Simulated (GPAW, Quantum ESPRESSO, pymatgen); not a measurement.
## Which functional reproduces the cell of YPt3?

A determination of YPt3 (Journal of the Less-Common Metals 23 271 1971; from the Crystallography Open Database) has the symmetry Pm-3m by its coordinates and, in the standard setting, a = 4.0761 Å; the temperature isn't stated. Of 1 other database entry left by a screen for date, conditions and known doubts (one for each paper, copies merged, outliers from papers on other subjects dropped), 1 agrees within 0.3 % on the edges; its volume differs by -0.5 %. The runs start from another database entry of the same phase, one of these (a = 4.0690 Å). The calculations give a static lattice, without the thermal and zero-point expansion that the measured cell holds, so a cell somewhat smaller than measured can be the better one. The base settings aren't converged: a higher cutoff moves the PBEsol volume by +0.3 %. How near does each level of theory come, and at what cost?

Program: Quantum ESPRESSO 7.5. Level of theory: plane-wave DFT, scalar-relativistic, without spin-orbit coupling; levels PBEsol, LDA, vdW-DF-cx, rVV10, rev-vdW-DF2 and PBEsol-D3(BJ), program as each step says. Results are calculated unless marked as measured.

Most raw output is cut from this account.

## (1) The structure

Symmetry: Pm-3m, No. 221, cubic system. The conventional cell has a = 4.069 Å, b = 4.069 Å, c = 4.069 Å, α = 90.00°, β = 90.00°, γ = 90.00°. Nearest to Y lie 12 Pt at 2.88 Å. Nearest to Pt lie 4 Y at 2.88 Å and 8 Pt at 2.88 Å. Farther neighbours are not listed.

## (2) PBEsol, the base run (Quantum ESPRESSO, GBRV 1.5 ultrasoft)

PBEsol is the base level; it sets the cell against which the other runs are read. The cutoff is 544 eV.

Input file pw.in:

```
&control
  calculation = 'vc-relax'
  pseudo_dir = './'
  outdir = './tmp'
  disk_io = 'none'
  tstress = .true.
  tprnfor = .true.
  forc_conv_thr = 3.89e-04
  etot_conv_thr = 1.0e-4
  nstep = 60
/
&system
  ibrav = 0
  nat = 4
  ntyp = 2
  ecutwfc = 40
  ecutrho = 240
  occupations = 'smearing'
  smearing = 'fd'
  degauss = 0.00367
/
&electrons
  conv_thr = 2.0e-08
  mixing_beta = 0.4
  electron_maxstep = 120
/
&ions
/
&cell
  press_conv_thr = 0.15
/
ATOMIC_SPECIES
  Y 88.906 y_pbesol_v1.4.uspp.F.UPF
  Pt 195.084 pt_pbesol_v1.4.uspp.F.UPF
CELL_PARAMETERS angstrom
  4.06900000 0.00000000 0.00000000
  0.00000000 4.06900000 0.00000000
  0.00000000 0.00000000 4.06900000
ATOMIC_POSITIONS crystal
  Y 0.00000000 0.00000000 0.00000000
  Pt 0.00000000 0.50000000 0.50000000
  Pt 0.50000000 0.00000000 0.50000000
  Pt 0.50000000 0.50000000 0.00000000
K_POINTS automatic
  8 8 8 0 0 0
```

Started as:

```console
$ OMP_NUM_THREADS=1 mpirun -n 4 pw.x -nk 4 -in pw.in > pw.x.log
```

The job ended after 37 s (4 MPI ranks of Arm Neoverse V1, shared host; peak memory 0.37 GiB; 2.5 min of CPU time).

The steps of the relaxation:

```
step  energy less that of the first step (eV)  largest force (eV/Å)  volume (Å³)
   1                                   0.0000                0.0000        67.37
   2                                  -0.0036                0.0000        66.75
   3                                  -0.0036                0.0000        66.74
   4                                  -0.0004                0.0000        66.74
```

```
conventional cell, symmetrised  before  after  change
                         a (Å)   4.069  4.056  -0.3 %
                         b (Å)   4.069  4.056  -0.3 %
                         c (Å)   4.069  4.056  -0.3 %
              volume (Å³/atom)   16.84  16.69  -0.9 %
```

The relaxed structure:

```cif
data_structure
_symmetry_space_group_name_H-M 'P 1'
_symmetry_Int_Tables_number 1
_cell_length_a 4.0564
_cell_length_b 4.0564
_cell_length_c 4.0564
_cell_angle_alpha 90.000
_cell_angle_beta 90.000
_cell_angle_gamma 90.000
_cell_volume 66.74
loop_
_atom_site_label
_atom_site_type_symbol
_atom_site_fract_x
_atom_site_fract_y
_atom_site_fract_z
_atom_site_occupancy
Y1 Y 0.00000 0.00000 0.00000 1
Pt2 Pt 0.00000 0.50000 0.50000 1
Pt3 Pt 0.50000 0.00000 0.50000 1
Pt4 Pt 0.50000 0.50000 0.00000 1
```

Quantum ESPRESSO ends a cell relaxation with one calculation on a basis chosen anew, whose energy isn't comparable with those of the walk. The program keeps the symmetry of the start, so no distortion to lower symmetry was tested.

Conventional cell: a = 4.0564 Å (-0.48 %); volume 16.686 Å³ an atom.

PBEsol: volume error -1.4 %.

## (3) LDA

LDA binds too strongly as a rule, so it should give a small cell.

pw.in: that of step 2 with these lines changed.

```diff
@@ -32,4 +32,4 @@
 ATOMIC_SPECIES
-  Y 88.906 y_pbesol_v1.4.uspp.F.UPF
-  Pt 195.084 pt_pbesol_v1.4.uspp.F.UPF
+  Y 88.906 y_lda_v1.4.uspp.F.UPF
+  Pt 195.084 pt_lda_v1.4.uspp.F.UPF
 CELL_PARAMETERS angstrom
```

Run time: 38 s. Hardware: 4 MPI ranks; peak memory 0.37 GiB; 2.5 min of CPU time.

Conventional cell: a = 4.0274 Å (-1.19 %); volume 16.332 Å³ an atom.

LDA: volume error -3.5 %, against -1.4 % for PBEsol; the edges move by 0.71 % at most.

## (4) vdW-DF-cx

vdW-DF-cx is a nonlocal functional that holds dispersion in the density itself; it runs on the PBE potentials.

pw.in: that of step 3 with these lines changed.

```diff
@@ -20,2 +20,3 @@
   degauss = 0.00367
+  input_dft = 'vdw-df-cx'
 /
@@ -32,4 +33,4 @@
 ATOMIC_SPECIES
-  Y 88.906 y_lda_v1.4.uspp.F.UPF
-  Pt 195.084 pt_lda_v1.4.uspp.F.UPF
+  Y 88.906 y_pbe_v1.4.uspp.F.UPF
+  Pt 195.084 pt_pbe_v1.4.uspp.F.UPF
 CELL_PARAMETERS angstrom
```

Run time: 62 s. Hardware: 4 MPI ranks; peak memory 0.48 GiB.

Conventional cell: a = 4.0640 Å (-0.30 %); volume 16.781 Å³ an atom.

vdW-DF-cx: volume error -0.9 %, against -1.4 % for PBEsol; the edges move by 0.19 % at most.

## (5) rVV10

rVV10 joins a stiff exchange to a nonlocal correlation term; it runs on the PBE potentials.

pw.in: that of step 4 with these lines changed.

```diff
@@ -20,3 +20,3 @@
   degauss = 0.00367
-  input_dft = 'vdw-df-cx'
+  input_dft = 'rvv10'
 /
```

It took 62 s on 4 MPI ranks; peak memory 0.48 GiB; 4.1 min of CPU time.

Conventional cell: a = 4.1527 Å (+1.88 %); volume 17.904 Å³ an atom.

rVV10: volume error +5.7 %, against -1.4 % for PBEsol; the edges move by 2.38 % at most.

## (6) rev-vdW-DF2

rev-vdW-DF2 pairs the second vdW-DF kernel with a softer exchange; it runs on the PBE potentials.

pw.in: that of step 5 with these lines changed.

```diff
@@ -20,3 +20,3 @@
   degauss = 0.00367
-  input_dft = 'rvv10'
+  input_dft = 'vdw-df2-b86r'
 /
```

Run time: 63 s. Hardware: 4 MPI ranks; peak memory 0.48 GiB.

Conventional cell: a = 4.0901 Å (+0.34 %); volume 17.106 Å³ an atom.

rev-vdW-DF2: volume error +1.0 %, against -1.4 % for PBEsol; the edges move by 0.83 % at most.

## (7) LDA (GPAW)

Another program, GPAW, with other potentials tests how much of the LDA result belongs to the implementation.

An ASE script drives it: GPAW 26.7.0, plane waves to 700 eV, k-mesh 8×8×8, Fermi–Dirac 0.05 eV, symmetry fixed, BFGS on atoms and cell to 0.01 eV/Å.

Started as:

```console
$ OMP_NUM_THREADS=1 mpirun -n 4 gpaw python run.py > run.log
```

Conventional cell: a = 4.0299 Å (-1.13 %); volume 16.361 Å³ an atom.

LDA (GPAW): volume error -3.4 %, against -3.5 % for LDA; the edges move by 0.06 % at most.

## (8) PBEsol-D3(BJ)

Semilocal functionals miss long-range dispersion, so an attractive term is added, which should shrink the cell.

pw.in: that of step 6 with these lines changed.

```diff
@@ -20,3 +20,5 @@
   degauss = 0.00367
-  input_dft = 'vdw-df2-b86r'
+  vdw_corr = 'dft-d3'
+  dftd3_version = 4
+  dftd3_threebody = .false.
 /
@@ -33,4 +35,4 @@
 ATOMIC_SPECIES
-  Y 88.906 y_pbe_v1.4.uspp.F.UPF
-  Pt 195.084 pt_pbe_v1.4.uspp.F.UPF
+  Y 88.906 y_pbesol_v1.4.uspp.F.UPF
+  Pt 195.084 pt_pbesol_v1.4.uspp.F.UPF
 CELL_PARAMETERS angstrom
```

Started as:

```console
$ OMP_NUM_THREADS=1 mpirun -n 4 pw.x -nk 4 -in pw.in > pw.x.log
```

Wall time 42 s (4 MPI ranks); peak memory 0.39 GiB; 2.8 min of CPU time.

Conventional cell: a = 4.0114 Å (-1.59 %); volume 16.137 Å³ an atom.

PBEsol-D3(BJ): volume error -4.7 %, against -1.4 % for PBEsol; the edges move by 1.11 % at most.

## (9) All runs together

```
          run  Δa (%)  ΔV (%)  wall time
       PBEsol   -0.48    -1.4       37 s
          LDA   -1.19    -3.5       38 s
    vdW-DF-cx   -0.30    -0.9       62 s
        rVV10   +1.88    +5.7       62 s
  rev-vdW-DF2   +0.34    +1.0       63 s
   LDA (GPAW)   -1.13    -3.4          –
PBEsol-D3(BJ)   -1.59    -4.7       42 s
```

Quantum ESPRESSO times are on 4 MPI ranks of Arm Neoverse V1, shared host.

## (10) Summary of results

```yaml
measured_volume: 16.931 Å³ an atom
range_over_the_levels_shown_base_settings: -4.7 to +5.7 %
a_vdw_df_cx: 4.0640 Å (measured 4.0761 Å)
```

Among the levels shown here at base settings, second runs of a level in another program or with other potentials apart, nearest the measured volume is vdW-DF-cx (-0.9 %) and furthest rVV10 (+5.7 %). Thermal and zero-point motion add to the measured volume, from a few tenths of a percent in stiff or open networks to a few percent in soft salts, soft metals and crystals of the lightest elements, and a static lattice lacks it, so the fair target lies somewhat below the measured value, by an amount that wasn't calculated. The other entries differ from the reference by up to 0.5 % in volume. The order among levels that lie close together is therefore not settled, and convergence was looked at for the base level at most. PBEsol adds 2.1 points of volume to LDA, and both lie below the measurement. Dispersion changes the volume by -3.2 points in PBEsol-D3(BJ). LDA (GPAW) lands +0.2 points from the LDA run in Quantum ESPRESSO; its own cutoff and mesh weren't tested, and the base cutoff isn't converged. A further PBEsol run with a higher cutoff moved an edge by 0.10 % and the volume by +0.3 %, so the base settings aren't converged to better than that, and agreement or rank within it isn't safe. No run shown here has spin-orbit coupling, which can matter for elements this heavy. Among the Quantum ESPRESSO levels shown, wall times run from 37 s (PBEsol) to 63 s (rev-vdW-DF2); they depend on the number of relaxation steps and on a shared host as well as on the functional. The series held 9 more runs that this account leaves out, of which 2 used unsound settings on purpose. Their results may lie outside the ranges given here.

[Logs are printed without paths, hosts, clocks, repeated set-up lines and the standing remarks that a program may print on its own settings, such as how far it seeks lower states.]

[Hosts, paths, dates, database ids (printed as entryN), source tags and the programs' standing remarks are cut or masked in the printed files.]

[Quantum ESPRESSO's closing line is left out.]
